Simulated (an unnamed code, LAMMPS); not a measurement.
## Molecular dynamics of glassy 74TiO2-26ZrO2 (mol %) (105 atoms)

Aim: follow glassy 74TiO2-26ZrO2 (mol %) (105 atoms) for a short time with forces from DFT, then look at structure and electrons in the last frame.

Program: the unnamed code. Level of theory: Kohn-Sham DFT, r2SCAN, PAW (set soft_2), plane waves. Results are calculated unless marked as measured.

### 1. Set-up

The cell holds 105 atoms: 26 Ti, 9 Zr and 70 O. Its edges and angles: a = 11.076 Å, b = 11.076 Å, c = 11.076 Å, α = 90.0°, β = 90.0°, γ = 90.0°. 105 atoms (26 Ti, 9 Zr, 70 O) placed at random at 3.98 g/cm³, melted at 4000 K for 10 ps at fixed volume with the Morse and Coulomb pair potential with partial charges (Pedone, Malavasi, Menziani, Cormack and Segre, J. Phys. Chem. B 110, 11780 (2006)). Quenched from 4000 K to 300 K at 50 K/ps and fixed volume, held 10 ps at zero pressure, then minimised at fixed cell.

Limits known from the start: The quench rate of 50 K/ps far exceeds what a furnace or splat quench reaches, so expect more defects and frozen-in strain than in a real sample. The starting topology of bonds comes from the classical model. Only the Γ point is sampled, in a cell whose shortest periodic width is 11 Å.

### 2. Making the structure

A classical potential supplies the starting structure, since it reaches far longer times than DFT.

This step: classical MD, Morse and Coulomb pair potential with partial charges (Pedone, Malavasi, Menziani, Cormack and Segre, J. Phys. Chem. B 110, 11780 (2006)) (LAMMPS 22 Jul 2025 - Update 4).

Contents of in.lmp:

```
# melt-quench of Ti26Zr9O70
units metal
atom_style charge
boundary p p p
region box block 0 10.9974 0 10.9974 0 10.9974
create_box 3 box
mass 1 47.8670   # Ti
mass 2 91.2240   # Zr
mass 3 15.9990   # O
create_atoms 1 random 26 704073 NULL overlap 1.5 maxtry 2000
create_atoms 2 random 9 704080 NULL overlap 1.5 maxtry 2000
create_atoms 3 random 70 704087 NULL overlap 1.5 maxtry 2000
pair_style hybrid/overlay pedone 5.5 coul/long 8.0
pair_coeff * * coul/long
pair_coeff 1 3 pedone 0.024235 2.254703 2.708943 1   # Ti-O
pair_coeff 2 3 pedone 0.206237 2.479675 2.436997 1   # Zr-O
pair_coeff 3 3 pedone 0.042395 1.379316 3.618701 22   # O-O
set type 1 charge 2.4
set type 2 charge 2.4
set type 3 charge -1.2
kspace_style pppm 1.0e-4
neigh_modify delay 0 every 1 check yes
thermo_style custom step time temp pe press density
thermo_modify norm yes
timestep 0.002
thermo 100
min_style cg
minimize 1e-4 1e-4 200 2000
reset_timestep 0
velocity all create 4000 704074 mom yes dist gaussian
fix lim all nve/limit 0.05
fix lan all langevin 4000 4000 0.2 704075 zero yes
thermo 500
run 1000 post no
# [... 10 lines left out ...]
thermo 1666
fix md all npt temp 300 300 0.2 iso 0 0 2
run 5000 post no
unfix md
thermo 100
min_style cg
minimize 0 1e-3 2000 20000
write_dump all custom glass.dump id type xs ys zs modify sort id
```

On the command line:

```console
$ lmp -in in.lmp -log none -nocite
```

Output:

```text
LAMMPS (22 Jul 2025 - Update 4)
Created orthogonal box = (0 0 0) to (10.9974 10.9974 10.9974)
Created 26 atoms
Created 9 atoms
Created 70 atoms
PPPM initialization ...
  G vector (1/distance) = 0.38149303
  grid = 12 12 12
  estimated relative force accuracy = 7.2621032e-05
   Step          Time           Temp          PotEng         Press         Density
         0   0              0              4.0441801      1421528        3.9769943
        84   0.168          0             -15.270436      29880.216      3.9769943
Minimization stats:
  Stopping criterion = energy tolerance
  Energy initial, next-to-last, final =
      4.04418013393462  -15.2690064105683  -15.2704357838804
  Force two-norm initial, final = 460.99534 2.4011285
  Iterations, force evaluations = 84 106
   Step          Time           Temp          PotEng         Press         Density
         0   0              4000          -15.270436      73062.639      3.9769943
       500   1              2313.6757     -15.051446      59175.372      3.9769943
      1000   2              1761.0791     -15.070996      34379.869      3.9769943
   Step          Time           Temp          PotEng         Press         Density
[... 2 lines left out ...]
      2499   4.998          3939.5918     -14.777725      83690.293      3.9769943
      3332   6.664          4430.5341     -14.766776      90340.305      3.9769943
      4165   8.33           4290.2071     -14.699511      135948.21      3.9769943
      4998   9.996          3536.5054     -14.618195      111226.46      3.9769943
      5831   11.662         3878.3062     -14.730521      111188.11      3.9769943
[... 1 line left out ...]
   Step          Time           Temp          PotEng         Press         Density
[... 12 lines left out ...]
   Step          Time           Temp          PotEng         Press         Density
[... 3 lines left out ...]
     46648   93.296         300.24077     -15.359582      9510.24        3.9605895
     48000   96             287.88761     -15.358194     -11874.446      3.8931293
   Step          Time           Temp          PotEng         Press         Density
     48000   96             287.88761     -15.358196     -11876.019      3.8931293
     48013   96.026         287.88761     -15.398995     -19880.981      3.8931293
Minimization stats:
  Stopping criterion = linesearch alpha is zero
  Energy initial, next-to-last, final =
     -15.3581962776939   -15.398994709939   -15.398994709939
  Force two-norm initial, final = 12.742663 0.88904059
  Iterations, force evaluations = 13 61
```

### 3. Dynamics started at 900 K

A Nosé–Hoover thermostat steers the temperature while disturbing the dynamics little. The time step is 1.0 fs.

Contents of input.yaml:

```yaml
crystal:
  lattice:
    - [11.07581, 0.0, 0.0]
    - [0.0, 11.07581, 0.0]
    - [0.0, 0.0, 11.07581]
  atoms:
    - { symbol: Ti, position: [0.18823, 0.19801, 0.67109] }
    - { symbol: Ti, position: [0.61608, 0.58385, 0.71554] }
    - { symbol: Ti, position: [0.70084, 0.85871, 0.78781] }
    - { symbol: Ti, position: [0.34767, 0.19834, 0.42061] }
    - { symbol: Ti, position: [0.44547, 0.00042, 0.66536] }
    - { symbol: Ti, position: [0.30785, 0.9275, 0.21832] }
    - { symbol: Ti, position: [0.5606, 0.58396, 0.37109] }
    - { symbol: Ti, position: [0.56582, 0.92492, 0.38684] }
    - { symbol: Ti, position: [0.2123, 0.41703, 0.2158] }
    - { symbol: Ti, position: [0.61395, 0.25841, 0.26262] }
    - { symbol: Ti, position: [0.48757, 0.52923, 0.08749] }
    - { symbol: Ti, position: [0.74828, 0.25003, 0.61022] }
    - { symbol: Ti, position: [0.8676, 0.36454, 0.36847] }
    - { symbol: Ti, position: [0.79507, 0.72551, 0.22001] }
    - { symbol: Ti, position: [0.44881, 0.30555, 0.70971] }
    - { symbol: Ti, position: [0.19611, 0.38432, 0.91299] }
    - { symbol: Ti, position: [0.03992, 0.73549, 0.61014] }
    - { symbol: Ti, position: [0.84822, 0.56056, 0.95226] }
    - { symbol: Ti, position: [0.2098, 0.91656, 0.80791] }
    - { symbol: Ti, position: [0.72478, 0.01677, 0.10922] }
    - { symbol: Ti, position: [0.8626, 0.9678, 0.48989] }
    - { symbol: Ti, position: [0.26406, 0.48429, 0.50592] }
    - { symbol: Ti, position: [0.0415, 0.99731, 0.07421] }
    - { symbol: Ti, position: [0.36922, 0.63099, 0.8126] }
    - { symbol: Ti, position: [0.99521, 0.42421, 0.67776] }
    - { symbol: Ti, position: [0.10828, 0.7511, 0.29664] }
    - { symbol: Zr, position: [0.42332, 0.13327, 0.99104] }
    - { symbol: Zr, position: [0.33585, 0.74708, 0.50427] }
    - { symbol: Zr, position: [0.16602, 0.71086, 0.99388] }
    - { symbol: Zr, position: [0.52508, 0.80975, 0.07312] }
    - { symbol: Zr, position: [0.94041, 0.2677, 0.07432] }
    - { symbol: Zr, position: [0.11081, 0.13721, 0.34557] }
    - { symbol: Zr, position: [0.9311, 0.10446, 0.77657] }
    - { symbol: Zr, position: [0.80502, 0.64639, 0.5231] }
    - { symbol: Zr, position: [0.6769, 0.2944, 0.94186] }
    - { symbol: O, position: [0.58702, 0.95681, 0.72665] }
    - { symbol: O, position: [0.09528, 0.8308, 0.71697] }
    - { symbol: O, position: [0.199, 0.1688, 0.51256] }
    - { symbol: O, position: [0.13598, 0.65482, 0.16725] }
    - { symbol: O, position: [0.47825, 0.91516, 0.24667] }
    - { symbol: O, position: [0.13558, 0.05985, 0.74824] }
    - { symbol: O, position: [0.72537, 0.7359, 0.67614] }
    - { symbol: O, position: [0.75292, 0.27238, 0.44122] }
    - { symbol: O, position: [0.83139, 0.33296, 0.2144] }
    - { symbol: O, position: [0.13059, 0.72465, 0.47735] }
    - { symbol: O, position: [0.12038, 0.9047, 0.19954] }
    - { symbol: O, position: [0.11494, 0.89932, 0.95956] }
    - { symbol: O, position: [0.84453, 0.39434, 0.97174] }
    - { symbol: O, position: [0.80315, 0.62541, 0.09568] }
    - { symbol: O, position: [0.65209, 0.79917, 0.92804] }
    - { symbol: O, position: [0.59512, 0.43238, 0.29939] }
    - { symbol: O, position: [0.27526, 0.80186, 0.33338] }
    - { symbol: O, position: [0.8822, 0.51468, 0.41492] }
    - { symbol: O, position: [0.51269, 0.77936, 0.4479] }
    - { symbol: O, position: [0.03748, 0.13507, 0.17299] }
    - { symbol: O, position: [0.3078, 0.04613, 0.10529] }
    - { symbol: O, position: [0.28786, 0.61136, 0.63273] }
    - { symbol: O, position: [0.51414, 0.23818, 0.85811] }
    - { symbol: O, position: [0.83626, 0.94592, 0.80308] }
    - { symbol: O, position: [0.73782, 0.55183, 0.8229] }
    - { symbol: O, position: [0.24448, 0.27436, 0.29861] }
    - { symbol: O, position: [0.94077, 0.7521, 0.28744] }
    - { symbol: O, position: [0.48732, 0.213, 0.35017] }
    - { symbol: O, position: [0.77555, 0.21941, 0.7893] }
    - { symbol: O, position: [0.95701, 0.60144, 0.64333] }
    - { symbol: O, position: [0.35414, 0.0061, 0.84863] }
    - { symbol: O, position: [0.71321, 0.66919, 0.35491] }
    - { symbol: O, position: [0.09899, 0.38097, 0.09594] }
    - { symbol: O, position: [0.26521, 0.31862, 0.76114] }
    - { symbol: O, position: [0.35026, 0.47003, 0.14764] }
    - { symbol: O, position: [0.64027, 0.55615, 0.55165] }
    - { symbol: O, position: [0.45951, 0.64145, 0.9674] }
    - { symbol: O, position: [0.12706, 0.43814, 0.58392] }
    - { symbol: O, position: [0.77696, 0.16315, 0.03179] }
    - { symbol: O, position: [0.68811, 0.10314, 0.24601] }
    - { symbol: O, position: [0.2741, 0.76262, 0.84731] }
    - { symbol: O, position: [0.84474, 0.38444, 0.62879] }
    - { symbol: O, position: [0.00549, 0.14106, 0.94586] }
    [... 21 atom lines left out ...]
    - { symbol: O, position: [0.49564, 0.69332, 0.7297] }
    - { symbol: O, position: [0.00095, 0.28135, 0.38038] }
    - { symbol: O, position: [0.32745, 0.88869, 0.62866] }
    - { symbol: O, position: [0.02586, 0.24263, 0.68466] }
    - { symbol: O, position: [0.55114, 0.23876, 0.10165] }
    - { symbol: O, position: [0.33168, 0.80684, 0.08918] }
kpoints:
  mp_grid: { grid: [1, 1, 1] }
hamiltonian:
  xc: r2scan
scf:
  occupations: { method: fermi_dirac, width: 0.078 }
output:
  forces: true
md:
  timestep: 1.0
  n_steps: 68
  ensemble: nvt_nose_hoover
  temperature: 900
  initial_velocities: maxwell_boltzmann
  seed: 9899
```

On the command line:

```console
$ dft run input.yaml --threads 4 --pin off --max-ram 8192MiB --backend cpu --events-out ev --progress --plain --runs-dir out
```

Output:

```text
Warning: md: disabling space-group detection — thermal motion breaks the input geometry's symmetry, so no spatial operation reduces the k-mesh or symmetrises the density; time reversal is kept, so that k and −k are solved as one point where they differ and the mesh holds both, and exact exchange and, on two spinor components, a DFT+U term hold to it where the run has them: [...]
Engine: dft, aarch64-unknown-linux-gnu
Pseudopotentials: kind: paw
Pseudopotential: Ti, paw, valence charge 12, recommended cutoff 500 eV (meta_gga), Ti.paw
Pseudopotential: Zr, paw, valence charge 12, recommended cutoff 500 eV (meta_gga), Zr.paw
Pseudopotential: O, paw, valence charge 6, recommended cutoff 500 eV (meta_gga), O.paw
[... 6 lines on functional and potentials left out ...]
Crystal: 105 atoms, lattice volume = 1358.709 Å³
Basis set: ecut = 500 eV, 34457 PW (Γ), exchange–correlation on 324×324×324 points (64 copies of the dense FFT grid, shifted against one another)
Bands: 525, of which v1, the nominal top of the filled ones, is band 420 counted from 1 (419 counted from 0)
Symmetry: 1 space group operations
k-points: 1
[... 10 lines on functional and potentials left out ...]
Initial density: superposition of atomic densities (neutral atoms: chi_scale 0, normalization atom), corrected by the library's trained network
Initial wavefunctions: pseudopotential atomic-orbital guess
Functional: x = r2scan, c = r2scan; τ floored in thin density (d = 2e-4 eV/Å³)
SCF iter   1: F=—  HF=-142825.140585 eV  |F-HF|=—  |Δ(HF+E_count)|=         —  Δρ=2.30e-2  dr2=8.76e0  dr2_τ=6.67e0  ethr=1.77e-3  ⟨swp⟩=4.0  Hψ=1980  notcnv=0  defer=2
preconditioner: auto → Resta (q_TF=auto, 2.518 Å⁻¹)  ε∞=5.8  [insulator: Δε(μ)=3.012 eV  Ē_g=10.932 eV  σ=0.078 eV  W_gap=1.00  n_scr=364 (ndim 8)  ℏωp=23.8 eV  f_vac=0.093  D(μ)=0.00/eV (n_scr^D=0)  ε∞_Penn≈5.8]
SCF iter   2: F=—  HF=-142825.634655 eV  |F-HF|=—  |Δ(HF+E_count)|=   4.94e-1  Δρ=1.19e-2  dr2=1.20e0  dr2_τ=4.91e-1  ethr=1.04e-3  ⟨swp⟩=2.0  Hψ=1023  notcnv=0  defer=71
SCF iter   3: F=—  HF=-142825.480775 eV  |F-HF|=—  |Δ(HF+E_count)|=   1.54e-1  Δρ=3.99e-3  dr2=1.61e-1  dr2_τ=1.28e-2  ethr=1.43e-4  ⟨swp⟩=3.0  Hψ=846  notcnv=0  defer=32
automatic band count: iteration 3 solves 499 bands in place of 525: the levels show a gap, and the empty bands left out lie too high to hold charge; the band table lists the bands solved (type scf.n_extra_bands for more)
SCF iter   4: F=—  HF=-142825.472849 eV  |F-HF|=—  |Δ(HF+E_count)|=   7.93e-3  Δρ=2.01e-3  dr2=5.33e-2  dr2_τ=7.19e-3  ethr=1.92e-5  ⟨swp⟩=2.0  Hψ=897  notcnv=0  defer=32
SCF iter   5: F=—  HF=-142825.467084 eV  |F-HF|=—  |Δ(HF+E_count)|=   5.76e-3  Δρ=5.95e-4  dr2=4.37e-3  dr2_τ=5.99e-4  ethr=6.35e-6  ⟨swp⟩=2.0  Hψ=893  notcnv=0  defer=31
automatic band count: iteration 5 solves 498 bands in place of 499: the levels show a gap, and the empty bands left out lie too high to hold charge; the band table lists the bands solved (type scf.n_extra_bands for more)
SCF iter   6: F=—  HF=-142825.467336 eV  |F-HF|=—  |Δ(HF+E_count)|=   2.52e-4  Δρ=2.57e-4  dr2=1.11e-3  dr2_τ=1.16e-4  ethr=5.20e-7  ⟨swp⟩=2.0  Hψ=692  notcnv=0  defer=31
SCF iter   7: F=—  HF=-142825.467391 eV  |F-HF|=—  |Δ(HF+E_count)|=   5.48e-5  Δρ=1.31e-4  dr2=3.08e-4  dr2_τ=2.66e-5  ethr=1.32e-7  ⟨swp⟩=2.0  Hψ=886  notcnv=0  defer=31
SCF iter   8: F=—  HF=-142825.467410 eV  |F-HF|=—  |Δ(HF+E_count)|=   1.87e-5  Δρ=4.81e-5  dr2=3.80e-5  dr2_τ=3.39e-6  ethr=3.67e-8  ⟨swp⟩=2.0  Hψ=850  notcnv=0  defer=31
SCF iter   9: F=—  HF=-142825.472500 eV  |F-HF|=—  |Δ(HF+E_count)|=   5.09e-3  Δρ=3.01e-5  dr2=1.48e-5  dr2_τ=1.45e-6  ethr=4.52e-9  ⟨swp⟩=2.0  Hψ=773  notcnv=0  defer=31
SCF iter  10: F=—  HF=-142825.472500 eV  |F-HF|=—  |Δ(HF+E_count)|=   5.30e-7  Δρ=9.11e-6  dr2=1.31e-6  dr2_τ=1.44e-7  ethr=1.76e-9  ⟨swp⟩=2.0  Hψ=742  notcnv=0  defer=31
[...]
md step     9: t =     9.00 fs  T =   674.5 K  F+E_penalty+E_count = -142822.42905515 eV  E_kin = 9.066950 eV  conserved = -142813.36717917 eV  (3 SCF iters)
md step    11: t =    11.00 fs  T =   621.6 K  F+E_penalty+E_count = -142821.71363671 eV  E_kin = 8.356689 eV  conserved = -142813.36632063 eV  (5 SCF iters)
md step    13: t =    13.00 fs  T =   581.2 K  F+E_penalty+E_count = -142821.16410100 eV  E_kin = 7.813282 eV  conserved = -142813.36618179 eV  (4 SCF iters)
md step    15: t =    15.00 fs  T =   554.1 K  F+E_penalty+E_count = -142820.79246757 eV  E_kin = 7.449094 eV  conserved = -142813.36655958 eV  (4 SCF iters)
md step    17: t =    17.00 fs  T =   538.8 K  F+E_penalty+E_count = -142820.57762452 eV  E_kin = 7.243517 eV  conserved = -142813.36710350 eV  (4 SCF iters)
md step    19: t =    19.00 fs  T =   532.9 K  F+E_penalty+E_count = -142820.48588087 eV  E_kin = 7.163295 eV  conserved = -142813.36754607 eV  (4 SCF iters)
md step    21: t =    21.00 fs  T =   534.0 K  F+E_penalty+E_count = -142820.48774121 eV  E_kin = 7.179181 eV  conserved = -142813.36781357 eV  (4 SCF iters)
md step    23: t =    23.00 fs  T =   540.9 K  F+E_penalty+E_count = -142820.56318100 eV  E_kin = 7.271235 eV  conserved = -142813.36800458 eV  (4 SCF iters)
md step    25: t =    25.00 fs  T =   552.2 K  F+E_penalty+E_count = -142820.69624862 eV  E_kin = 7.423523 eV  conserved = -142813.36828189 eV  (4 SCF iters)
[...]
md step    61: t =    61.00 fs  T =   649.2 K  F+E_penalty+E_count = -142821.25630769 eV  E_kin = 8.727850 eV  conserved = -142813.37017069 eV  (4 SCF iters)
md step    63: t =    63.00 fs  T =   646.8 K  F+E_penalty+E_count = -142821.16488561 eV  E_kin = 8.694972 eV  conserved = -142813.36980030 eV  (4 SCF iters)
md step    65: t =    65.00 fs  T =   637.9 K  F+E_penalty+E_count = -142820.98727892 eV  E_kin = 8.575973 eV  conserved = -142813.36890950 eV  (4 SCF iters)
md step    67: t =    67.00 fs  T =   626.9 K  F+E_penalty+E_count = -142820.78035192 eV  E_kin = 8.426786 eV  conserved = -142813.36790147 eV  (3 SCF iters)
md step    68: t =    68.00 fs  T =   622.0 K  F+E_penalty+E_count = -142820.68635971 eV  E_kin = 8.361135 eV  conserved = -142813.36751376 eV  (10 SCF iters)
[...]
SCF 70 converged in 2 iterations: F = -142820.686360 eV  dr2 = 1.52e-8
SCF converged after 2 iterations
Free energy (F): -142820.686360 eV
Harris-Foulkes:  -142820.686360 eV  (|F-HF|=1.60e-9)
Internal energy: -142820.686359 eV  (E = F + TS)
E sigma→0 (E₀):  -142820.686359 eV
Entropy (-TS):   -0.000001 eV (-0.000 meV/atom)
Fermi energy:    7.829011 eV
--- Per-component energies (eV) ---
  E_band       = -8742.460207
  E_kinetic    = 22423.225239
  E_local      = -65340.778439  (includes V_loc(G=0)·N_el)
  E_nonlocal   = 4060.619234
  E_hartree    = 24983.838268
  E_xc         = -8987.695638
  E_vxc        = -12812.772150  (∫ρ·V_xc dr)
  E_paw        = -65340.277277  (= ΣΔE_a)
  E_vpaw       = -7880.888010  (= ΣTr[D̂ρ^β])
  E_aug_tail   = 0.073931  (compensation charges beyond the density's cutoff)
  E_vtau       = 840.380838  (kinetic-family band-sum trace: ∫τ·v_τ [+ j·A + Jᵃ·Aᵃ] dr)
  E_ewald      = -54609.383253
  E_core_change = -10.308425  (= ΣΔE_core)
  E_smearing   = -0.000001  (= −TS)
  E_closure    = 0.000000  (closes the sum)
  Σ components = -142820.686360   (vs F -142820.686360, Δ=0.00e0)
--- Forces (eV/Å), atoms counted from 1 ---
  atom   1  Ti    -0.90577844     1.55053771     1.35240479
  atom   2  Ti    -1.17449216    -1.33467568     0.10433877
  atom   3  Ti     0.28675547    -1.56736994     1.26936132
  atom   4  Ti    -1.70306970     1.42701609     0.34527509
  atom   5  Ti    -0.76725411    -1.49351702     1.35052242
  atom   6  Ti    -0.74236996    -0.81473772     0.03598819
  atom   7  Ti     1.85618801     2.17572546     1.34254690
  atom   8  Ti    -0.01856767    -2.22091806    -1.18745873
  atom   9  Ti    -0.92164188     0.03488955     0.10101574
  atom  10  Ti     0.35908257     0.98126260    -1.01493910
  atom  11  Ti    -0.25993979    -0.54382792     0.16224643
  atom  12  Ti    -0.44065436    -1.02811364     0.73781107
  atom  13  Ti    -3.70256895     3.25271615     0.40030286
  atom  14  Ti     1.33308637    -0.86477808     1.64737799
[...]
atom 104  O      0.19621072    -0.53413868     0.20184519
  atom 105  O      0.13288926    -0.02326878     1.84207499
  max |Σ_I F_I| component: 3.63e-4 eV/Å
--- MD trajectory: 68 steps, t = 0.0 → 68.0 fs ---
  final state: T = 622.0 K   F+E_penalty+E_count = -142820.68635971 eV   E_kin = 8.361135 eV
  conserved energy: peak-to-peak 7.597e-3 eV (7.235e-5 eV/atom) over 68.0 fs
```

Elapsed: 39 min, on 4 threads of Arm Neoverse V2, shared host; peak memory 4.2 GiB; 2.6 h of CPU time.

Reading the cycles: dr2 is the Hartree energy of the density residual (eV), the measure of convergence; HF is the Harris–Foulkes estimate of the energy, which meets the free energy F at convergence.

The program notes that it switched symmetry off.

Rows from the run:

```csv
time (fs),T (K),potential (meV/atom),conserved (meV/atom)
0.0,900,0.0,0.00
5.0,797,13.2,0.03
9.0,674,29.0,0.06
14.0,566,43.0,0.07
18.0,535,47.2,0.06
23.0,541,46.8,0.05
27.0,567,43.9,0.05
32.0,602,40.0,0.04
36.0,618,38.5,0.04
41.0,612,40.2,0.04
45.0,591,43.8,0.06
50.0,582,46.0,0.07
54.0,605,43.9,0.06
59.0,643,40.3,0.04
63.0,647,41.0,0.04
68.0,622,45.6,0.06
```

Mean square displacement from the first frame to the last: Ti 0.062 Å², Zr 0.074 Å², O 0.083 Å².

(Part 1 of 3 ends here.)

[Logs are printed without paths, hosts, clocks, repeated set-up lines and the standing remarks that a program may print on its own settings, such as how far it seeks lower states.]

[Hosts, paths, dates, database ids (printed as entryN), source tags and the programs' standing remarks are cut or masked in the printed files.]
